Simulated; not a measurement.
# LaCoO3 (Pm-3m): the cell at rest

Wanted: the relaxed cell of LaCoO3 (Pm-3m).

Method: DFT PBEsol, scalar-relativistic, plane waves, PAW; PAW set soft_1.

### Step 1. Starting point

Symmetry: Pm-3m, No. 221, cubic system. Conventional cell: a = 3.820 Å, b = 3.820 Å, c = 3.820 Å, α = 90.00°, β = 90.00°, γ = 90.00°. Nearest to La lie 12 O at 2.70 Å. Nearest to Co lie 6 O at 1.91 Å. Nearest to O lie 2 Co at 1.91 Å and 4 La at 2.70 Å. Farther neighbours and most contacts between anions are not listed.

### Step 2. Probe on a coarse mesh

First a cheap look: the gap decides the mesh and the occupations, the pressure tells how far the cell has to move.

Contents of input.yaml:

```yaml
crystal:
  lattice:
    - [3.82, 0.0, 0.0]
    - [0.0, 3.82, 0.0]
    - [0.0, 0.0, 3.82]
  atoms:
    - { symbol: La, position: [0.0, 0.0, 0.0] }
    - { symbol: Co, position: [0.5, 0.5, 0.5] }
    - { symbol: O, position: [0.5, 0.5, 0.0] }
    - { symbol: O, position: [0.0, 0.5, 0.5] }
    - { symbol: O, position: [0.5, 0.0, 0.5] }
kpoints:
  mp_grid: { grid: [6, 6, 6] }
hamiltonian:
  xc: pbesol
  pseudopotentials: { kind: paw, paw: { folder: soft_1 }, xc_functional: pbe }
scf:
  occupations: { method: gaussian, width: 0.1 }
output:
  forces: true
  stress: true
  eigenvalues: true
```

On the command line:

```sh
> dft run input.yaml --threads 4 --pin off --max-ram 10240MiB --backend cpu --events-out ev --progress --plain --runs-dir out
```

Numbers of over 12 decimals in the logs are rounded to 6 here.

What it wrote:

```text
Engine: dft, x86_64-unknown-linux-gnu
Pseudopotentials: kind: paw
Pseudopotential: La, paw, valence charge 11, recommended cutoff 420 eV (normal), soft_1/La.paw
Pseudopotential: Co, paw, valence charge 17, recommended cutoff 420 eV (normal), soft_1/Co.paw
Pseudopotential: O, paw, valence charge 6, recommended cutoff 420 eV (normal), soft_1/O.paw
Functional definition: PBEsol
[...]
k-point 0: bands = [... 19 lower, 11.9439, 12.0982, 12.0982, 12.0982, 13.1036, 13.1036, 15.8687, 15.8687, ... 1 higher]
  k-point 1: bands = [... 19 lower, 11.7132, 11.9581, 12.6700, 12.6700, 13.1104, 13.9198, 16.2242, 16.3365, ... 1 higher]
  k-point 2: bands = [... 19 lower, 11.4317, 11.9867, 13.1172, 13.3070, 13.3070, 14.7416, 16.6157, 16.8707, ... 1 higher]
  k-point 19: bands = [... 19 lower, 12.1764, 13.9148, 13.9148, 13.9148, 16.8476, 16.8476, 16.8476, 17.0316, ... 1 higher]
[key lines of the parts left out:]
SCF converged after 10 iterations
Free energy (F): -12940.683049 eV
Fermi energy:    13.641263 eV
P = ⅓ Tr σ = -8.4782 GPa (-84.782 kbar)
```

It took 1.9 s on 4 threads of Intel Xeon Platinum 8259CL at 2.50GHz (Skylake/Cascade Lake), shared host; peak memory 0.44 GiB; 5.8 s of CPU time.

This run has no spin polarisation, although Co can carry a moment.

This step gave:

```yaml
pressure: -8.478 GPa
volume_per_atom: 11.15 Å³
gap_on_the_k_mesh: 0 eV
```

The coarse mesh shows no gap and a pressure of -8.5 GPa.

### Step 3. Rough relaxation

The start is far from rest, so a relaxation with loose tolerances brings it close first.

Changes to input.yaml since step 2:

```diff
@@ -22 +22,6 @@
   eigenvalues: true
+relax:
+  adjacent_minimum: "off"
+  f_tol: 0.05
+  max_steps: 80
+  cell: { stress_tol: 0.5 }
```

What it wrote:

```text
[...]
Crystal: 5 atoms, lattice volume = 55.743 Å³
Basis set: ecut = 420 eV, 1045 PW (Γ), exchange–correlation on 54×54×54 points (8 copies of the dense FFT grid, shifted against one another)
Bands: 28, of which v1, the nominal top of the filled ones, is band 23 counted from 1 (22 counted from 0)
Symmetry: 48 space group operations
[...]
k-points: 20 of 216
[...]
F+E_penalty+E_count = -12940.74861468 eV   max|allowed force component| = 9.282e-30 eV/Å   (the final SCF, on the basis selected at the relaxed cell)
  cell:  # Å, volume = 53.3801 Å³
    - [3.765245, 0, 0]
    - [0, 3.765245, 0]
    - [0, 0, 3.765245]
  atoms:
    - { symbol: La, position: [0, 0, 0] }
    - { symbol: Co, position: [0.5, 0.5, 0.5] }
    - { symbol: O, position: [0.5, 0.5, 0] }
    - { symbol: O, position: [0, 0.5, 0.5] }
    - { symbol: O, position: [0.5, 0, 0.5] }
[key lines of the parts left out:]
SCF converged after 6 iterations
Free energy (F): -12940.748615 eV
Fermi energy:    14.472420 eV
P = ⅓ Tr σ = -0.0677 GPa (-0.677 kbar)
```

Wall time 5.9 s (4 threads); peak memory 0.47 GiB.

Relaxation path:

```
step  energy less that of the first step (eV)  largest force component (eV/Å)  pressure (GPa)  volume (Å³)
   1                                   0.0000                          0.0000           -8.48        55.74
   2                                  -0.0674                          0.0000           -1.74        53.85
   3                                  -0.0712                          0.0000            0.13        53.38
  4*                                  -0.0656                          0.0000           -0.07        53.38
```

Relaxation steps marked * repeat the geometry before them on a plane-wave basis chosen anew for their cell, so energy and pressure can jump there.

Forces are held to the 48 operations that the run works with; a distortion that breaks them can't arise in this run.

| conventional cell, symmetrised | before | after | change |
| --- | --- | --- | --- |
| a (Å) | 3.820 | 3.765 | -1.4 % |
| b (Å) | 3.820 | 3.765 | -1.4 % |
| c (Å) | 3.820 | 3.765 | -1.4 % |
| volume (Å³/atom) | 11.15 | 10.68 | -4.2 % |

The relaxed structure:

```
La Co O
1.0
     3.76524    0.00000    0.00000
     0.00000    3.76524    0.00000
     0.00000    0.00000    3.76524
La Co O
1 1 3
Direct
  0.00000 0.00000 0.00000
  0.50000 0.50000 0.50000
  0.50000 0.50000 0.00000
  0.00000 0.50000 0.50000
  0.50000 0.00000 0.50000
```

Numbers from this step:

| Property | Result |
| --- | --- |
| pressure | -0.06774 GPa |
| volume per atom | 10.68 Å³ |

In this step the volume went from 11.15 to 10.68 Å³/atom.

### Step 4. Bringing the structure to rest

Harmonic phonons are second derivatives at a point where the forces vanish, and they are wanted at zero stress, so atoms and cell are relaxed first.

Changes to input.yaml since step 3:

```diff
@@ -2,5 +2,5 @@
   lattice:
-    - [3.82, 0.0, 0.0]
-    - [0.0, 3.82, 0.0]
-    - [0.0, 0.0, 3.82]
+    - [3.7652446165, 0.0, 0.0]
+    - [0.0, 3.7652446165, 0.0]
+    - [0.0, 0.0, 3.7652446165]
   atoms:
@@ -12,3 +12,3 @@
 kpoints:
-  mp_grid: { grid: [6, 6, 6] }
+  mp_grid: { grid: [10, 10, 10] }
 hamiltonian:
@@ -22,6 +22,10 @@
   eigenvalues: true
+  write_density: true
+  write_potential: true
+  elf: true
+  volumetric_format: npy
 relax:
   adjacent_minimum: "off"
-  f_tol: 0.05
+  f_tol: 0.005
   max_steps: 80
-  cell: { stress_tol: 0.5 }
+  cell: { stress_tol: 0.05 }
```

What it wrote:

```text
[...]
Crystal: 5 atoms, lattice volume = 53.380 Å³
Basis set: ecut = 420 eV, 1021 PW (Γ), exchange–correlation on 54×54×54 points (8 copies of the dense FFT grid, shifted against one another)
Bands: 28, of which v1, the nominal top of the filled ones, is band 23 counted from 1 (22 counted from 0)
[... 1 set-up line as in the run before ...]
[...]
k-points: 56 of 1000
[...]
SCF iter   1: F=—  HF=-12942.232222 eV  |F-HF|=—  |Δ(HF+E_count)|=         —  Δρ=1.89e-1  dr2=1.41e1  ethr=3.10e-3  ⟨swp⟩=4.2  Hψ=5672  notcnv=0
[...]
SCF iter   9: F=-12940.733739 eV  HF=-12940.733739 eV  |F-HF|=1.87e-9  |Δ(HF+E_count)|=   1.30e-7  Δρ=1.06e-5  dr2=2.62e-8  ethr=2.17e-10  ⟨swp⟩=12.4  Hψ=12791  notcnv=0
SCF 1 converged in 9 iterations: F = -12940.733739 eV  dr2 = 2.62e-8
[...]
relax step   1: F+E_penalty+E_count = -12940.73373924 eV  Δ(F+E_penalty+E_count) = +0.000e0 eV  max|allowed force component| = 1.153e-28 eV/Å  Δτ_max = 0.0000 Å  P = -0.247 GPa  Ω = 53.380 Å³  (9 SCF iters, dr2 threshold 1.00e-7 eV, accepted)
Crystal: 5 atoms, lattice volume = 53.333 Å³
[...]
SCF iter   6: F=-12940.733930 eV  HF=-12940.733930 eV  |F-HF|=3.09e-11  |Δ(HF+E_count)|=  9.09e-12  Δρ=2.56e-7  dr2=3.64e-11  ethr=1.00e-12  ⟨swp⟩=4.6  Hψ=8703  notcnv=0
SCF 2 converged in 6 iterations: F = -12940.733930 eV  dr2 = 3.64e-11
relax step   2: F+E_penalty+E_count = -12940.73393027 eV  Δ(F+E_penalty+E_count) = -1.910e-4 eV  max|allowed force component| = 1.592e-29 eV/Å  Δτ_max = 0.0000 Å  P = -0.053 GPa  Ω = 53.333 Å³  energy of the carried Pulay correction = +1.469e-4 eV  (6 SCF iters, dr2 threshold 1.52e-7 eV, accepted)
Crystal: 5 atoms, lattice volume = 53.320 Å³
[...]
SCF iter   6: F=-12940.733973 eV  HF=-12940.733973 eV  |F-HF|=3.64e-12  |Δ(HF+E_count)|=  7.28e-12  Δρ=6.95e-8  dr2=2.05e-12  ethr=1.00e-12  ⟨swp⟩=4.9  Hψ=7782  notcnv=0
SCF 3 converged in 6 iterations: F = -12940.733973 eV  dr2 = 2.05e-12
relax step   3: F+E_penalty+E_count = -12940.73397260 eV  Δ(F+E_penalty+E_count) = -4.233e-5 eV  max|allowed force component| = 2.827e-29 eV/Å  Δτ_max = 0.0000 Å  P = +0.000 GPa  Ω = 53.320 Å³  energy of the carried Pulay correction = +1.871e-4 eV  (6 SCF iters, accepted)
[...]
SCF iter   8: F=-12940.733822 eV  HF=-12940.733822 eV  |F-HF|=5.46e-12  |Δ(HF+E_count)|=  3.64e-12  Δρ=9.76e-9  dr2=2.49e-14  ethr=1.00e-12  ⟨swp⟩=3.9  Hψ=6066  notcnv=0
SCF 4 converged in 8 iterations: F = -12940.733822 eV  dr2 = 2.49e-14
relax step   4: F+E_penalty+E_count = -12940.73382229 eV  Δ(F+E_penalty+E_count) = +1.503e-4 eV  max|allowed force component| = 3.240e-29 eV/Å  Δτ_max = 0.0000 Å  P = -0.006 GPa  Ω = 53.320 Å³  stress off target by 6.13e-3 GPa  SCF on the basis re-selected at this cell (its energy is not comparable with the rows above)  (8 SCF iters)
[...]
SCF converged after 8 iterations
Free energy (F): -12940.733822 eV
[...]
Internal energy: -12940.711607 eV  (E = F + TS)
E sigma→0 (E₀):  -12940.722715 eV
Entropy (-TS):   -0.022216 eV (-4.443 meV/atom)
Fermi energy:    14.509805 eV
[...]
--- Stress (GPa, compression-positive) ---
       -0.006133       0.000000      -0.000000
        0.000000      -0.006133       0.000000
       -0.000000       0.000000      -0.006133
  P = ⅓ Tr σ = -0.0061 GPa (-0.061 kbar)
--- Band table (eV; the first three rows and the last of 56) ---
  k-point 0: bands = [... 19 lower, 12.6411, 12.8664, 12.8664, 12.8664, 13.9222, 13.9222, 16.7046, 16.7046, ... 1 higher]
  k-point 1: bands = [... 19 lower, 12.5502, 12.6470, 13.1290, 13.1290, 13.9268, 14.3509, 16.8636, 16.9128, ... 1 higher]
  k-point 2: bands = [... 19 lower, 12.3794, 12.6624, 13.5848, 13.5848, 13.9349, 14.9973, 17.2312, 17.3867, ... 1 higher]
  k-point 55: bands = [... 19 lower, 12.9045, 14.7800, 14.7800, 14.7800, 17.8592, 17.8592, 17.8592, 18.0595, ... 1 higher]
--- Relaxed structure (3 steps of the walk, 3 accepted, 1 SCFs on fresh bases) ---
[...]
cell:  # Å, volume = 53.3202 Å³
    - [3.763835, 0, 0]
    - [0, 3.763835, 0.0]
    - [0, 0.0, 3.763835]
  atoms:
    - { symbol: La, position: [0, 0, 0] }
    - { symbol: Co, position: [0.500000, 0.500000, 0.500000] }
    - { symbol: O, position: [0.500000, 0.500000, 0] }
    - { symbol: O, position: [0, 0.500000, 0.500000] }
    - { symbol: O, position: [0.500000, 0, 0.500000] }
```

Wall time 12 s (4 threads); peak memory 0.51 GiB.

Little changed from the start: no atom moved by 0.005 Å and no cell edge by 0.1 %.

Numbers from this step:

| Property | Result |
| --- | --- |
| pressure | -0.006133 GPa |
| volume per atom | 10.66 Å³ |

Valence density in the ac plane at fractional y = 0.500, with atoms of Co and O within 0.2 Å of it. It is the smooth field of the valence electrons, not physical close to the nuclei.

Ten steps, logarithmic in the rise over the least value, from '0' (0 e/Å³) to '9' (41 e/Å³), each cell a mean:
```
00002355531000
00001244321000
00000122210000
21100122210011
33211345421123
54312578742235
65322699852245
65322589742245
43211356531123
21101122210012
10000122110000
00001233321000
00001355431000
00012466532000
```
Columns run along a (3.8 Å), rows up along c (3.8 Å). Atoms in or near the plane, at fractional coordinates: Co at (0.50, 0.50), O at (0.50, 0.00), O at (0.00, 0.50).

Electrostatic potential energy in the ac plane at fractional y = 0.500, with atoms of Co and O within 0.2 Å of it. With pseudopotentials it is smooth inside the atoms' cores, unlike the true potential.

Values in eV, 14 rows by 14 columns, each cell a mean:
```
 16  16  17  17  12 -10 -24 -28 -21  -3  14  17  16  16
 16  17  17  17  16   4 -13 -17  -9   9  16  17  17  16
 16  17  17  17  16  13   7   4   9  14  16  17  17  17
 13  15  16  16  13   6  -3  -6  -1   9  14  16  16  14
 -8  -1  11  13   6 -11 -25 -28 -22  -6   9  14   9  -3
-25 -20  -3  10  -5 -26 -33 -33 -32 -22  -1   9  -9 -21
-33 -27 -12   6 -11 -31 -31 -29 -33 -28  -6   4 -17 -28
-28 -23  -7   8  -8 -29 -33 -31 -33 -25  -3   7 -13 -24
-14  -8   8  12   3 -16 -29 -31 -26 -11   6  13   4 -10
 10  13  16  15  12   3  -8 -11  -5   6  13  16  16  12
 17  17  17  17  15  12   8   6  10  13  16  17  17  17
 17  17  17  17  16   8  -7 -12  -3  11  16  17  17  17
 16  16  17  17  13  -8 -23 -27 -20  -1  15  17  17  16
 15  16  17  17  10 -14 -28 -33 -25  -8  13  16  16  16
```
Columns run along a (3.8 Å; values clipped at the 3rd and 97th percentile), rows up along c (3.8 Å). Atoms in or near the plane, at fractional coordinates: Co at (0.50, 0.50), O at (0.50, 0.00), O at (0.00, 0.50).

ELF in the ac plane at fractional y = 0.500, with atoms of Co and O within 0.2 Å of it. It is the smooth field of the valence electrons, not physical close to the nuclei.

Values, 14 rows by 14 columns, each cell a mean:
```
0.04 0.04 0.10 0.41 0.72 0.80 0.66 0.55 0.72 0.80 0.67 0.29 0.08 0.04
0.09 0.07 0.07 0.23 0.52 0.73 0.76 0.75 0.76 0.69 0.46 0.15 0.07 0.08
0.35 0.26 0.13 0.11 0.23 0.41 0.54 0.57 0.51 0.36 0.20 0.09 0.15 0.29
0.74 0.64 0.39 0.14 0.11 0.14 0.15 0.15 0.15 0.13 0.11 0.20 0.46 0.67
0.82 0.79 0.63 0.25 0.14 0.23 0.26 0.24 0.26 0.21 0.13 0.36 0.69 0.80
0.65 0.73 0.75 0.36 0.16 0.32 0.52 0.56 0.48 0.26 0.15 0.51 0.76 0.72
0.39 0.61 0.76 0.42 0.14 0.32 0.65 0.75 0.56 0.24 0.15 0.57 0.75 0.55
0.56 0.69 0.76 0.38 0.15 0.33 0.58 0.65 0.52 0.26 0.15 0.54 0.76 0.66
0.80 0.79 0.68 0.28 0.15 0.27 0.33 0.32 0.32 0.23 0.14 0.41 0.73 0.80
0.77 0.69 0.45 0.16 0.11 0.15 0.15 0.14 0.16 0.14 0.11 0.23 0.52 0.72
0.49 0.38 0.19 0.10 0.16 0.28 0.38 0.42 0.36 0.25 0.14 0.11 0.23 0.41
0.13 0.10 0.07 0.19 0.45 0.68 0.76 0.76 0.75 0.63 0.39 0.13 0.07 0.10
0.04 0.05 0.10 0.38 0.69 0.79 0.69 0.61 0.73 0.79 0.64 0.26 0.07 0.04
0.03 0.04 0.13 0.49 0.77 0.80 0.56 0.39 0.65 0.82 0.74 0.35 0.09 0.04
```
Columns run along a (3.8 Å), rows up along c (3.8 Å). Atoms in or near the plane, at fractional coordinates: Co at (0.50, 0.50), O at (0.50, 0.00), O at (0.00, 0.50).

In this step the volume went from 10.68 to 10.66 Å³/atom.

### Step 5. Relaxing to small forces for the phonons

Phonons need a cell at rest on their own settings, so the relaxation is repeated with tight tolerances on forces and stress on the k mesh and occupations of the first response run.

Contents of input.yaml:

```yaml
crystal:
  lattice:
    - [3.7638351246, 0.0, 0.0]
    - [0.0, 3.7638351246, 0.0]
    - [0.0, 0.0, 3.7638351246]
  atoms:
    - { symbol: La, position: [0.0, 0.0, 0.0] }
    - { symbol: Co, position: [0.5, 0.5, 0.5] }
    - { symbol: O, position: [0.5, 0.5, 0.0] }
    - { symbol: O, position: [0.0, 0.5, 0.5] }
    - { symbol: O, position: [0.5, 0.0, 0.5] }
kpoints:
  mp_grid: { grid: [12, 12, 12] }
hamiltonian:
  xc: pbesol
  pseudopotentials: { kind: paw, paw: { folder: soft_1 }, xc_functional: pbe }
scf:
  occupations: { method: methfessel_paxton, width: 0.2 }
output:
  forces: true
  stress: true
  eigenvalues: true
relax:
  adjacent_minimum: "off"
  f_tol: 0.001
  max_steps: 60
  cell: { stress_tol: 0.01 }
```

What it wrote:

```text
[...]
Crystal: 5 atoms, lattice volume = 53.320 Å³
Basis set: ecut = 420 eV, 1021 PW (Γ), exchange–correlation on 54×54×54 points (8 copies of the dense FFT grid, shifted against one another)
Bands: 28, of which v1, the nominal top of the filled ones, is band 23 counted from 1 (22 counted from 0)
[... 1 set-up line as in the run before ...]
[...]
k-points: 84 of 1728
[...]
--- Relaxed structure (3 steps of the walk, 3 accepted, 1 SCFs on fresh bases) ---
[...]
cell:  # Å, volume = 53.2894 Å³
    - [3.763110, 0, 0.0]
    - [0, 3.763110, 0]
    - [0.0, 0, 3.763110]
  atoms:
    - { symbol: La, position: [0, 0, 0] }
    - { symbol: Co, position: [0.5, 0.5, 0.5] }
    - { symbol: O, position: [0.5, 0.5, 0] }
    - { symbol: O, position: [0, 0.5, 0.5] }
    - { symbol: O, position: [0.5, 0, 0.5] }
[key lines of the parts left out:]
SCF converged after 6 iterations
Free energy (F): -12940.722625 eV
Fermi energy:    14.502668 eV
P = ⅓ Tr σ = -0.0030 GPa (-0.030 kbar)
```

The job ended after 15 s (4 threads; peak memory 0.54 GiB; 53 s of CPU time).

Little changed from the start: no atom moved by 0.005 Å and no cell edge by 0.1 %.

This step gave:

```yaml
pressure: -0.002974 GPa
```

The forces vanish by symmetry and the pressure is -0.003 GPa, within the tolerances set. The cell now holds 10.66 Å³/atom.

### Step 6. What came out

```json
{
  "space group after relaxation (within 0.01 Å)": "Pm-3m",
  "lattice constant a": "3.763 Å",
  "lattice constant b": "3.763 Å",
  "lattice constant c": "3.763 Å",
  "volume per atom": "10.7 Å³"
}
```

What this shows: The forces vanish by symmetry and the pressure is -0.003 GPa, within the tolerances set. The cell now holds 10.66 Å³/atom. The relaxation keeps the symmetry of its start, so it says nothing on stability against lower symmetry. The runs are without spin polarisation, although Co often carries a moment. Spin-orbit coupling is left out, which can matter for the heavy elements here. The PAW files were made for PBE and serve the other functionals too.

[Logs are printed without paths, hosts, clocks, repeated set-up lines and the standing remarks that a program may print on its own settings, such as how far it seeks lower states.]

[Hosts, paths, dates, database ids (printed as entryN), source tags and the programs' standing remarks are cut or masked in the printed files.]
